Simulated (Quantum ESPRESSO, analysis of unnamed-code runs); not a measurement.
# BP (F-43m):H_P (+1), modes by finite differences (Quantum ESPRESSO), part 2 of 2

Aim: the highest vibrational modes at H_P in BP (F-43m), charge +1, from forces under small displacements. Model: a cell of 54 host atoms with 1 P taken out and 1 H put in.

Quantum ESPRESSO 7.5; Quantum ESPRESSO plane-wave DFT, LDA, GBRV 1.5 LDA potentials; relaxation and finite-displacement force constants of a defect supercell.

So far: The starting structure; Relaxation.

## Step 2: Relaxation (continued)

Level of this step: Quantum ESPRESSO plane-wave DFT, LDA, GBRV 1.5 LDA potentials; relaxation of all atoms of a defect supercell at fixed charge in a uniform background (Quantum ESPRESSO).

The steps of the relaxation (22 of 36):

| step | energy less that of the first step (eV) |
| --- | --- |
| 0 | 0.0000 |
| 2 | -0.8707 |
| 3 | -0.9676 |
| 5 | -1.1227 |
| 7 | -1.1645 |
| 8 | -1.1928 |
| 10 | -1.2907 |
| 12 | -1.4805 |
| 13 | -1.6139 |
| 15 | -2.2831 |
| 17 | -2.3854 |
| 18 | -2.4470 |
| 20 | -2.4999 |
| 22 | -2.5492 |
| 23 | -2.5610 |
| 25 | -2.5686 |
| 27 | -2.5740 |
| 28 | -2.5759 |
| 30 | -2.5773 |
| 32 | -2.5780 |
| 33 | -2.5782 |
| 35 | -2.5785 |

The atoms that moved most (Å):

| atom | dx | dy | dz | length |
| --- | --- | --- | --- | --- |
| H10 | 0.467 | -0.473 | -0.470 | 0.814 |
| B29 | -0.179 | 0.193 | -0.165 | 0.310 |
| B33 | -0.163 | -0.168 | 0.200 | 0.308 |
| B35 | 0.154 | 0.142 | 0.185 | 0.280 |
| B17 | 0.058 | -0.087 | -0.068 | 0.124 |
| P46 | -0.047 | 0.004 | 0.005 | 0.047 |
| B9 | -0.012 | 0.009 | 0.040 | 0.043 |
| P26 | -0.021 | 0.036 | 0.008 | 0.042 |

First to last step the energy falls by 2.578 eV; the largest move, 0.81 Å, is that of H10.

## Step 3: Displaced atoms

Forces at +u and −u give one row of force constants by a central difference; the threshold is tighter, since small differences of forces are read.

8 atoms, the light atom and those nearest to it (H10, B17, B29, B33, B35, P46, P48 and P52) are moved by ±0.015 Å along x, y and z, one at a time: 48 runs. The first:

Contents of pw.in:

```
&CONTROL
  calculation = 'scf'
  prefix = 'pwscf'
  outdir = './tmp'
  pseudo_dir = './pseudo'
  tprnfor = .true.
  disk_io = 'low'
/
&SYSTEM
  ibrav = 0
  nat = 54
  ntyp = 3
  ecutwfc = 45
  ecutrho = 360
  nbnd = 114
  occupations = 'smearing'
  smearing = 'fd'
  degauss = 0.00073499
  nspin = 2
  starting_magnetization(1) = 0.1667
  starting_magnetization(2) = 0.1
  starting_magnetization(3) = 0.5
  tot_magnetization = 1
  tot_charge = 1
  nosym = .true.
/
&ELECTRONS
  conv_thr = 1d-09
  electron_maxstep = 100
  mixing_beta = 0.3
  startingpot = 'file'
  startingwfc = 'file'
/
ATOMIC_SPECIES
B     10.8100 b_lda_v1.4.uspp.F.UPF
P     30.9738 p_lda_v1.5.uspp.F.UPF
H      1.0080 h_lda_v1.4.uspp.F.UPF
CELL_PARAMETERS angstrom
   0.0000000000    6.7398091106    6.7398091106
   6.7398091106    0.0000000000    6.7398091106
   6.7398091106    6.7398091106    0.0000000000
ATOMIC_POSITIONS crystal
B      0.0008185750   -0.0007944724   -0.0003949450
P      0.2512218160    0.2490891072    0.2494664476
[... 7 atom lines left out ...]
H      0.1449230336    0.6189354007    0.6180595572
[... 5 atom lines left out ...]
P      0.2502602252    0.9162437770    0.5809538322
B     -0.0119840047    0.6702466690    0.6702399790
[... 11 atom lines left out ...]
B      0.3476519836    0.2945618564    0.6785045602
[... 3 atom lines left out ...]
B      0.3477104836    0.6781973842    0.2947474272
[... 1 atom line left out ...]
B      0.3475776179    0.6780795722    0.6784905232
[... 18 atom lines left out ...]
P      0.9185040465    0.9156771302    0.9161899416
K_POINTS gamma
```

Run with:

```bash
OMP_NUM_THREADS=1 mpirun -n 4 pw.x -in pw.in > pw.out
```

The log of the run:

```text
[shortened: banners, details of potentials and solvers, and blank lines are left out]
[banner, memory and clock lines left out]
     gamma-point specific algorithms are used
     bravais-lattice index     =            0
     lattice parameter (alat)  =      18.0120  a.u.
     unit-cell volume          =    4132.0863 (a.u.)^3
     number of atoms/cell      =           54
     number of atomic types    =            3
     number of electrons       =       211.00 (up: 106.00, down: 105.00)
     number of Kohn-Sham states=          114
     kinetic-energy cutoff     =      45.0000  Ry
     charge density cutoff     =     360.0000  Ry
     scf convergence threshold =      1.0E-09
     mixing beta               =       0.3000
     number of iterations used =            8  plain     mixing
     Exchange-correlation=  SLA  PZ   NOGX NOGC
                           (   1   1   0   0   0   0   0)
     crystal axes: (cart. coord. in units of alat)
[...]
total energy              =    -579.13890899 Ry
     estimated scf accuracy    <       0.00062517 Ry
     total magnetization       =     1.00 Bohr mag/cell
[...]
iteration # 10     ecut=    45.00 Ry     beta= 0.30
[...]
k = 0.0000 0.0000 0.0000 ( 10498 PWs)   bands (ev):
    -6.4858  -4.6303  -4.6299  -4.6243  -4.5808  -4.5534  -4.5531  -4.5270
[...]
k = 0.0000 0.0000 0.0000 ( 10498 PWs)   bands (ev):
    -6.4692  -4.6073  -4.6063  -4.6056  -4.5689  -4.5397  -4.5394  -4.5110
[...]
the spin up/dw Fermi energies are    10.0135    9.1835 ev
!    total energy              =    -579.13895952 Ry
     estimated scf accuracy    <          2.8E-10 Ry
[...]
total magnetization       =     1.00 Bohr mag/cell
     absolute magnetization    =     1.09 Bohr mag/cell
     convergence has been achieved in  10 iterations
     Forces acting on atoms (cartesian axes, Ry/au):
     atom    1 type  1   force =    -0.00002668   -0.00000282    0.00007676
[...]
Total force =     0.008548     Total SCF correction =     0.000026
```

Force on H10 when it is itself moved (eV/Å):

| move | Fx | Fy | Fz |
| --- | --- | --- | --- |
| −x | 0.1108 | -0.0683 | -0.0780 |
| +x | -0.1080 | 0.0896 | 0.0811 |
| −y | -0.0789 | 0.1172 | 0.0804 |
| +y | 0.0790 | -0.0989 | -0.0774 |
| −z | -0.0795 | 0.0895 | 0.1094 |
| +z | 0.0796 | -0.0683 | -0.1091 |

## Step 4: The modes

The force constants among the moved atoms are symmetrised, corrected on the diagonal by the sum over all atoms, weighted by the masses and diagonalised.

Frequencies (cm⁻¹): 312, 313, 343, 397, 409, 409, 418, 418, 432, 466, 466, 466, 559, 702, 703, 795, 795, 796, 797, 797, 798, 834, 835, 2281.

The highest, neighbours within 1.3 cm⁻¹ together:

| mode (cm⁻¹) | modes | mostly on | share |
| --- | --- | --- | --- |
| 2281 | 1 | H10 | 0.92 |
| 835 | 2 | B17 | 0.60 |
| 798 | 3 | 3 B atoms | 0.99 |
| 795 | 3 | 3 B atoms | 1.00 |
| 703 | 2 | H10 | 0.62 |
| 559 | 1 | B17 | 0.54 |

With one mass changed (modes that lie mostly on that atom and can be followed):

| atom | new mass (u) | mode (cm⁻¹) | with the new mass (cm⁻¹) | old over new |
| --- | --- | --- | --- | --- |
| H10 | 2.014 | 2281 | 1680 | 1.358 |

## Step 5: What came out

```
atoms displaced      : 8
highest modes        : 2281, 835 (2 modes), 798 (3 modes), 795 (3 modes) cm⁻¹
highest mode lies on : H10, share 0.92
```

The highest mode lies at 2281 cm⁻¹, with a share of 0.92 on H10. In the relaxed cell the nearest neighbours of H10 are B17 at 1.23 Å, P46 at 2.55 Å and P52 at 2.56 Å. A mass of 2.01 u on H10 moves the 2281 cm⁻¹ mode to 1680 cm⁻¹, a ratio of 1.358 against 1.414 for the atom alone on a fixed wall. The host's spectrum isn't part of this session; modes inside it are discrete here only because the other atoms are held. Limits: harmonic modes at zero temperature, one cell at the zone centre, and LDA's own bond lengths, which move frequencies by a few per cent; hydrogen in a bridge or a short hydrogen bond is strongly anharmonic, and modes on the outer displaced atoms depend on the cut.

[Logs are printed without paths, hosts, clocks, repeated set-up lines and the standing remarks that a program may print on its own settings, such as how far it seeks lower states.]

[Hosts, paths, dates, database ids (printed as entryN), source tags and the programs' standing remarks are cut or masked in the printed files.]
